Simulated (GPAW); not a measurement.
YPO4 (I4_1/amd), treated twice.

The database entry behind the starting cell differs from later determinations by our own check (impure mineral, about 0.2 % long), so it need not match the best structure at ambient conditions.

The structure is tetragonal, space group I4_1/amd (No. 141). The conventional cell has a = 6.895 Å, b = 6.895 Å, c = 6.028 Å, α = 90.00°, β = 90.00°, γ = 90.00°. Nearest to Y lie 8 O at 2.31 to 2.38 Å. Nearest to P lie 4 O at 1.54 Å. Nearest to O lie 1 P at 1.54 Å and 2 Y at 2.31 to 2.38 Å. Farther neighbours and most contacts between anions are not listed.

```xyz
12
Lattice="-3.4474 3.4474 3.0138 3.4474 -3.4474 3.0138 3.4473 3.4473 -3.0138" Properties=species:S:1:pos:R:3 pbc="T T T"
Y     0.0000    3.4473    1.5069
Y     0.0000    0.0000    0.0000
P     0.0000    0.0000    3.0138
P     3.4474    0.0000    1.5069
O     3.4474    2.2428   -0.9596
O     4.6519    0.0000    0.5473
O     0.0000    1.2045    2.0542
O     2.2428    0.0000    0.5473
O     3.4474    1.2045    2.4665
O     1.2045    0.0000    3.9734
O     3.4474   -1.2045    2.4665
O     2.2428    3.4473    0.9596
```

The cell and positions come from the Crystallography Open Database and are kept as given unless a step says otherwise.

The first (GPAW, G0W0 on LDA, PAW, 4×4×4 mesh, 170 bands, screening to 65 eV, Godby-Needs plasmon pole) moved the gap on the mesh from 5.83 eV to 8.44 eV.

Question: What gap does the second give (GPAW, G0W0 on LDA, PAW, 4×4×4 mesh, 170 bands, screening to 65 eV, multipole)?

8.42 eV, that is −0.03 eV from the first. These two treatments agree here; that need not hold for other pole counts or grids.

These stock PAW sets were not made for GW.

In the G0W0 run levels were corrected at 2 k points alone, so a gap called «on the mesh» is the least over those, and an edge elsewhere would be missed.

Measured cost of this study's runs, whether or not they are used above (GPAW, LDA, YPO4, 12 atoms, k-mesh 4×4×4, cutoff 600 eV), all on 4 MPI ranks of Arm Neoverse V1, shared host:

| run | bands | screening cutoff | frequencies | wall time |
| --- | --- | --- | --- | --- |
| states at fixed density | 180 | – | – | 2.8 min |
| G0W0 | 170 | 65 eV | plasmon pole | 7.6 min |
| G0W0 | 170 | 65 eV | – | 8.8 min |

Each time is that of one step. Some steps read the files of earlier runs, which need not all be listed here.

[Paths, hosts, dates, memory and timing lines, banners, echoed tables and standing remarks are left out of the program output.]

[Logs are printed without paths, hosts, clocks, repeated set-up lines and the standing remarks that a program may print on its own settings, such as how far it seeks lower states.]

[Runs of the session that timed out or met a known fault of the program may be left out.]

[Hosts, paths, dates, database ids (printed as entryN), source tags and the programs' standing remarks are cut or masked in the printed files.]
